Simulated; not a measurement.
# How the smearing shapes the phonons of TaC (Fm-3m), part 2 of 2

Does TaC (Fm-3m) have a Kohn anomaly or a soft branch that a wide smearing hides?

DFT PBE, scalar-relativistic, plane waves, PAW.

So far. Step 2 (Relaxation): The largest force is now zero by symmetry and the largest stress component 0.048 GPa, small enough for phonons. Step 4 (Wavevectors along a line: Fermi–Dirac smearing of 0.25 …): Against step 3 (now smearing width 0.25 eV), the free energy moves by -27.6 meV an atom. The relaxed cell has a = 4.476 Å (conventional setting).

## Step 5: Wavevectors along a line: Fermi–Dirac smearing of 0.04 eV

Each wavevector is solved by itself, so no interpolation smooths a dip of the branch.

input.yaml reads:

```yaml
crystal:
  lattice:
    - [0.0, 2.2378159483, 2.2378159483]
    - [2.2378159483, 0.0, 2.2378159483]
    - [2.2378159483, 2.2378159483, 0.0]
  atoms:
    - { symbol: Ta, position: [0.0, 0.0, 0.0] }
    - { symbol: C, position: [0.5, 0.5, 0.5] }
kpoints:
  mp_grid: { grid: [20, 20, 20] }
hamiltonian:
  xc: pbe
scf:
  occupations: { method: fermi_dirac, width: 0.04 }
output:
  eigenvalues: true
phonons:
  method: dfpt
  qpoints: [[0, 0, 0], [0.25, 0.0, 0.25], [0.5, 0.0, 0.5]]
```

Narrower smearing comes nearer the zero-temperature value but asks more of the mesh.

Launch:

```
dft run input.yaml --threads 4 --pin off --max-ram 8192MiB --backend cpu --events-out ev --progress --plain --runs-dir out
```

Numbers of over 12 decimals in the logs are rounded to 6 here.

The log of the run:

```text
[...]
Crystal: 2 atoms, lattice volume = 22.413 Å³
Basis set: ecut = 420 eV, 411 PW (Γ), exchange–correlation on 48×48×48 points (8 copies of the dense FFT grid, shifted against one another)
Bands: 13, of which v1, the nominal top of the filled ones, is band 9 counted from 1 (8 counted from 0)
Symmetry: 48 space group operations
k-points: 256 of 8000
[...]
SCF iter   1: F=—  HF=-10184.387194 eV  |F-HF|=—  |Δ(HF+E_count)|=         —  Δρ=1.87e-3  dr2=5.70e-4  ethr=1.77e-3  ⟨swp⟩=6.1  Hψ=17835  notcnv=0
[...]
SCF iter   8: F=-10184.387180 eV  HF=-10184.387180 eV  |F-HF|=1.82e-12  |Δ(HF+E_count)|=  7.28e-12  Δρ=6.39e-8  dr2=3.85e-13  ethr=1.00e-12  ⟨swp⟩=5.6  Hψ=12609  notcnv=0
SCF 1 converged in 8 iterations: F = -10184.387180 eV  dr2 = 3.85e-13
[...]
SCF converged after 8 iterations
Free energy (F): -10184.387180 eV
[...]
Internal energy: -10184.383457 eV  (E = F + TS)
E sigma→0 (E₀):  -10184.385318 eV
Entropy (-TS):   -0.003724 eV (-1.862 meV/atom)
Fermi energy:    19.760856 eV
[...]
--- Band table (eV; the first three rows and the last of 256) ---
  k-point 0: bands = [... 5 lower, 18.4242, 18.4242, 18.4242, 19.2418, 19.2418, 19.2418, 20.3789, 20.3789]
  k-point 1: bands = [... 5 lower, 17.9990, 18.2790, 18.2790, 18.9411, 18.9411, 19.5120, 20.9616, 20.9616]
  k-point 2: bands = [... 5 lower, 17.2242, 17.6630, 17.6630, 18.9575, 18.9575, 19.8672, 21.9697, 21.9697]
  k-point 255: bands = [... 5 lower, 14.4927, 14.7663, 14.7663, 21.3148, 21.3148, 23.7641, 24.6035, 25.9664]
[...]
ASR residual: 3.511e-5 → 0.000e0 eV/Å²; symmetrization residual: 6.138e-7 eV/Å²
  ASR residual per site (eV/Å²): 3.51e-5 3.84e-6
  Γ frequencies (cm⁻¹): 0.00 0.00 0.00 538.73 538.73 538.73
[...]
--- Phonons (arbitrary-q DFPT): 3 explicit q-points ---
[...]
```

Elapsed: 80 s, on 4 threads of Arm Neoverse V1, shared host; peak memory 1.7 GiB.

Each wavevector solved by linear response. The frequency by |q| along the line:

| \|q\| along the line (Å⁻¹) | mode 1 = mode 2 (cm⁻¹) | mode 3 (cm⁻¹) | mode 4 = mode 5 (cm⁻¹) | mode 6 (cm⁻¹) |
| --- | --- | --- | --- | --- |
| 0.000 | 0 | 0 | 539 | 539 |
| 0.702 | 114 | 142 | 546 | 639 |
| 1.404 | 148 | 172 | 574 | 611 |

Against step 3 (now smearing width 0.04 eV), the free energy moves by +4.5 meV an atom.

## Step 6: Wavevectors along a line: Methfessel–Paxton smearing of 0.2 eV

Each wavevector is solved by itself, so no interpolation smooths a dip of the branch.

Changes to input.yaml since step 5:

```diff
@@ -13,3 +13,3 @@
 scf:
-  occupations: { method: fermi_dirac, width: 0.04 }
+  occupations: { method: methfessel_paxton, width: 0.2 }
 output:
```

The log of the run:

```text
[...]
Crystal: 2 atoms, lattice volume = 22.413 Å³
Basis set: ecut = 420 eV, 411 PW (Γ), exchange–correlation on 48×48×48 points (8 copies of the dense FFT grid, shifted against one another)
Bands: 13, of which v1, the nominal top of the filled ones, is band 9 counted from 1 (8 counted from 0)
Symmetry: 48 space group operations
k-points: 256 of 8000
[...]
SCF iter   1: F=—  HF=-10184.385965 eV  |F-HF|=—  |Δ(HF+E_count)|=         —  Δρ=1.85e-3  dr2=5.38e-4  ethr=1.77e-3  ⟨swp⟩=5.1  Hψ=38525  notcnv=0  defer=28
[...]
SCF iter   8: F=-10184.385652 eV  HF=-10184.385652 eV  |F-HF|=1.82e-12  |Δ(HF+E_count)|=  5.46e-12  S|Δr|=    0.00e0  Δρ=7.94e-8  dr2=6.33e-13  ethr=1.00e-12  ⟨swp⟩=8.2  Hψ=18196  notcnv=0
SCF 1 converged in 8 iterations: F = -10184.385652 eV  dr2 = 6.33e-13
[...]
SCF converged after 8 iterations
Stability not checked: this state was not tested for a lower state beside it, because cold or Methfessel-Paxton smearing, or corrected tetrahedra, fill the levels in a way that the test cannot read (fill_not_monotonic; see scf.lower_state_search)
Free energy (F): -10184.385652 eV
[...]
Internal energy: -10184.385256 eV  (E = F + TS)
E sigma→0 (E₀):  -10184.385553 eV
Entropy (-TS):   -0.000396 eV (-0.198 meV/atom)
Fermi energy:    19.754281 eV
[...]
--- Band table (eV; the first three rows and the last of 256) ---
  k-point 0: bands = [... 5 lower, 18.4240, 18.4240, 18.4240, 19.2422, 19.2422, 19.2422, 20.3787, 20.3787, ... 4 higher]
  k-point 1: bands = [... 5 lower, 17.9989, 18.2789, 18.2789, 18.9412, 18.9412, 19.5123, 20.9615, 20.9615, ... 4 higher]
  k-point 2: bands = [... 5 lower, 17.2242, 17.6631, 17.6631, 18.9574, 18.9574, 19.8673, 21.9697, 21.9697, ... 4 higher]
  k-point 255: bands = [... 5 lower, 14.4928, 14.7664, 14.7664, 21.3148, 21.3148, 23.7637, 24.6033, 25.9662, ... 4 higher]
[...]
ASR residual: 3.908e-5 → 0.000e0 eV/Å²; symmetrization residual: 1.050e-6 eV/Å²
  ASR residual per site (eV/Å²): 3.91e-5 4.56e-10
  Γ frequencies (cm⁻¹): 0.00 0.00 0.00 538.90 538.90 538.90
[...]
--- Phonons (arbitrary-q DFPT): 3 explicit q-points ---
[...]
```

The job ended after 85 s (4 threads; peak memory 1.9 GiB).

Each wavevector solved by linear response. Frequency against |q| along the line:

| \|q\| along the line (Å⁻¹) | mode 1 = mode 2 (cm⁻¹) | mode 3 (cm⁻¹) | mode 4 = mode 5 (cm⁻¹) | mode 6 (cm⁻¹) |
| --- | --- | --- | --- | --- |
| 0.000 | 0 | 0 | 539 | 539 |
| 0.702 | 115 | 144 | 548 | 641 |
| 1.404 | 149 | 172 | 576 | 613 |

Against step 3 (now occupations Methfessel-Paxton and smearing width 0.2 eV), the free energy moves by +5.2 meV an atom.

## Step 7: Smearing and the soft branch

Table of lowest frequency by |q| along the line:

| \|q\| along the line (Å⁻¹) | fermi dirac 0.1 eV, k 20x20x20 (cm⁻¹) | fermi dirac 0.25 eV, k 20x20x20 (cm⁻¹) | fermi dirac 0.04 eV, k 20x20x20 (cm⁻¹) | methfessel paxton 0.2 eV, k 20x20x20 (cm⁻¹) |
| --- | --- | --- | --- | --- |
| 0.000 | 0 | 0 | 0 | 0 |
| 0.702 | 115 | 113 | 114 | 115 |
| 1.404 | 148 | 146 | 148 | 149 |

## Step 8: What came out

- phonon run of the rows without a label of their own: PBE, k 20×20×20
- lowest branch at the last solved point, Fermi–Dirac 0.1 eV: 148 cm⁻¹ at |q| = 1.40 Å⁻¹
- lowest branch at the last solved point, Fermi–Dirac 0.25 eV: 146 cm⁻¹ at |q| = 1.40 Å⁻¹
- lowest branch at the last solved point, Fermi–Dirac 0.04 eV: 148 cm⁻¹ at |q| = 1.40 Å⁻¹
- lowest branch at the last solved point, Methfessel–Paxton 0.2 eV: 149 cm⁻¹ at |q| = 1.40 Å⁻¹

No branch softens by more than 4 % of the top frequency as the smearing narrows, so no anomaly that hangs on the smearing shows at these points. The line holds 3 wavevectors, so a narrow dip between them would be missed. Between Fermi–Dirac 0.25 eV and Fermi–Dirac 0.04 eV the largest change, with modes counted by rank of frequency, is in mode 4 at |q| = 0 Å⁻¹, from 534 to 539 cm⁻¹; the branches hardly feel the smearing. Where branches cross, a count by rank can hide a softening. At the narrowest width the k mesh may not resolve the Fermi surface, so part of the change can be mesh noise. Spin–orbit coupling, left out here, matters for Ta.

[Logs are printed without paths, hosts, clocks, repeated set-up lines and the standing remarks that a program may print on its own settings, such as how far it seeks lower states.]

[Hosts, paths, dates, database ids (printed as entryN), source tags and the programs' standing remarks are cut or masked in the printed files.]
